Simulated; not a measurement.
# TiO2 (I4_1/amd), small polaron or free electron, part 3 of 3

Aim: find out whether an added electron stays on one Ti atom in TiO2 (I4_1/amd) by distorting the lattice there, how its energy compares with the band edge, and how the answer depends on the level of theory. The model is a cell of 108 host atoms.

Plane-wave PAW DFT, PBE0 form with 0.15 exact exchange; relaxation of all atoms of a supercell at fixed charge in a uniform background.

So far. Step 2 (Relaxation with the electron, PBE0 (α = 0.15)): The sizes of the moments in the atoms' spheres add to about 1.0 μB, shared by more than 30 atoms in effect: the carrier has spread out. Step 4 (States in the gap, PBE0 (α = 0.15)): Under PBE0 form with 0.15 exact exchange at the zone centre alone, the highest filled state is spin up, spread over 52 of 108 atoms, and the lowest empty one, 0.59 eV above it, is spin down, spread over 52 of 108 atoms.

## (4) States in the gap, PBE0 (α = 0.15) (continued)

Level of this step: plane-wave PAW DFT, PBE0 form with 0.15 exact exchange; single point of a supercell at fixed charge in a uniform background.

Valence density in the ab plane at fractional z = 0.500, through the centre, with atoms of O and Ti within 0.45 Å of it. It is the smooth field of the valence electrons, not physical close to the nuclei.

Ten even steps from '_' (0.0 e/Å³) to '@' (8.9 e/Å³), each cell a mean:
```
%%==..__..::::____--####--____::::..__..++%%**..__..::::..__::**
..__________________....________________......________________..
..__________________....__________________....________________..
--..______________..----..______________::--::______________..--
::..______________..::::..______________..--::________________::
________________________________________________________________
--..______..______..----..____....______::--::______....______::
@@**..__::==::..__==@@@@==__..----::__..**@@%%::__..----..__--%%
%%==..__..::::____--####--____::::..__..++%%**..__..::::..__::**
..__________________....__________________....________________..
..__________________....__________________....________________..
--..______________..----..______________::--::______________..--
::..______________..::::..______________..--::________________::
________________________________________________________________
--..______....____..----..____....______::--::______....______::
@@**..__::==::..__==@@@@==__..----::__..**@@%%::__..----..__--%%
%%==..__..::::____--####--____::::..__..++%%**..__..::::..__::**
..__________________....__________________....________________..
..__________________....__________________....________________..
--..______________..----..______________::--::______________..--
--..______________..::::..______________..--::________________::
________________________________________________________________
--..______....____..----..____....______::--::______....______::
@@**..__::==::..__==@@@@==__..----::__..**@@%%::__..----..__--%%
```
Columns run along a (11.3 Å), rows up along b (11.3 Å). Atoms in or near the plane, at fractional coordinates: O at (0.32, 0.15), Ti at (0.00, 0.00), O at (0.18, 0.01), O at (0.32, 0.49), Ti at (0.00, 0.33), O at (0.18, 0.35), O at (0.32, 0.82), Ti at (0.00, 0.67), O at (0.18, 0.68), O at (0.65, 0.15), Ti at (0.33, 0.00), O at (0.51, 0.01), O at (0.65, 0.49), Ti at (0.33, 0.33) and more.

Uncorrected and at zero smearing, the relaxed cell and the carrier in the undistorted cell agree within 0.02 eV.

No level is given here: the program refused to align this charged cell with the host.

## (5) Relaxing again with PBEsol

As a control, the same structure relaxes without exact exchange or U. The start is the structure of PBE0 (α = 0.15), where the carrier had already spread, so this step is a weak test of trapping.

Input file qm1_M1_trap.semirelax/input.yaml:

```yaml
crystal:
  checkpoint: "../qm1_M1_trap.hrelax.run"
  host: checkpoint
total_charge: -1
basis:
  ecutwfc: 420
  xc_grid: 2
hamiltonian:
  xc: pbesol
kpoints:
  mp_grid: { grid: [1, 1, 1] }
magnetization:
  spin_polarized: true
  initial_magnetization: 1
  spin_locking: { lock_magnetization: hard }
scf:
  occupations: { method: fermi_dirac, width: 0.01 }
  max_iter: 80
output:
  forces: true
  charged_corrections:
    epsilon: [6.85, 6.85, 6.28]
    static_epsilon: [61.3, 61.3, 29.32]
    defect_position: [0.666667, 0.666667, 0.5]
relax:
  f_tol: 0.02
  max_steps: 60
  escape_saddle: false
checkpoint:
  read: "../qm1_M1_trap.hrelax.run"
  write: "../qm1_M1_trap.semirelax.run"
  compress: false
  write_wavefunctions: true
  write_every: 100000
```

On the command line:

```console
$ dft run input.yaml --threads 10 --pin off --max-ram 65945MiB --backend cuda --events-out ev --progress --plain --runs-dir out
```

Wall time 5.8 s (1 × NVIDIA H100 80GB HBM3 with 10 threads of AMD EPYC 7R13 (Zen 3), shared host); peak memory 2.1 GiB; 13 s of CPU time.

The relaxation took 3 steps and gained 0.01 eV.

From the single point at the end of this step. The sizes of the moments in the atoms' spheres add to about 0.9 μB, shared by more than 30 atoms in effect: the carrier has spread out.

No level is given here: the program refused to align this charged cell with the host.

## (6) All levels of theory side by side

| level of theory | atoms | atoms that share the moment | localised | time for the trial state |
| --- | --- | --- | --- | --- |
| PBE0 (α = 0.15) | relaxed | more than 30 | no | 1.8 min |
| PBEsol | relaxed | more than 30 | no | 15 s |

## (7) Summary of results

```yaml
carrier_localised_pbe0: no
carrier_localised_pbesol: no
```

With PBE0 (α = 0.15) the electron did not stay localised from this start: it is shared by more than 30 of the 108 atoms in effect. It spreads at every relaxed level of theory in the table. Semilocal functionals favour spread carriers, so their answer alone decides nothing. A relaxation step took 10 s with PBE0 (α = 0.15) and 1.9 s with PBEsol. The point with the carrier in the undistorted cell ran without the search for lower states. One trial site was relaxed, so another site or form can lie lower. Keep in mind: sampling at the zone centre alone can move energies of charged and open-shell states by tenths of an eV or more in cells of this size.

[Logs are printed without paths, hosts, clocks, repeated set-up lines and the standing remarks that a program may print on its own settings, such as how far it seeks lower states.]

[Hosts, paths, dates, database ids (printed as entryN), source tags and the programs' standing remarks are cut or masked in the printed files.]

[For some hosts the program warned that the k-mesh of the response run may be too coarse for force constants and the static dielectric constant; such warnings are not shown here.]
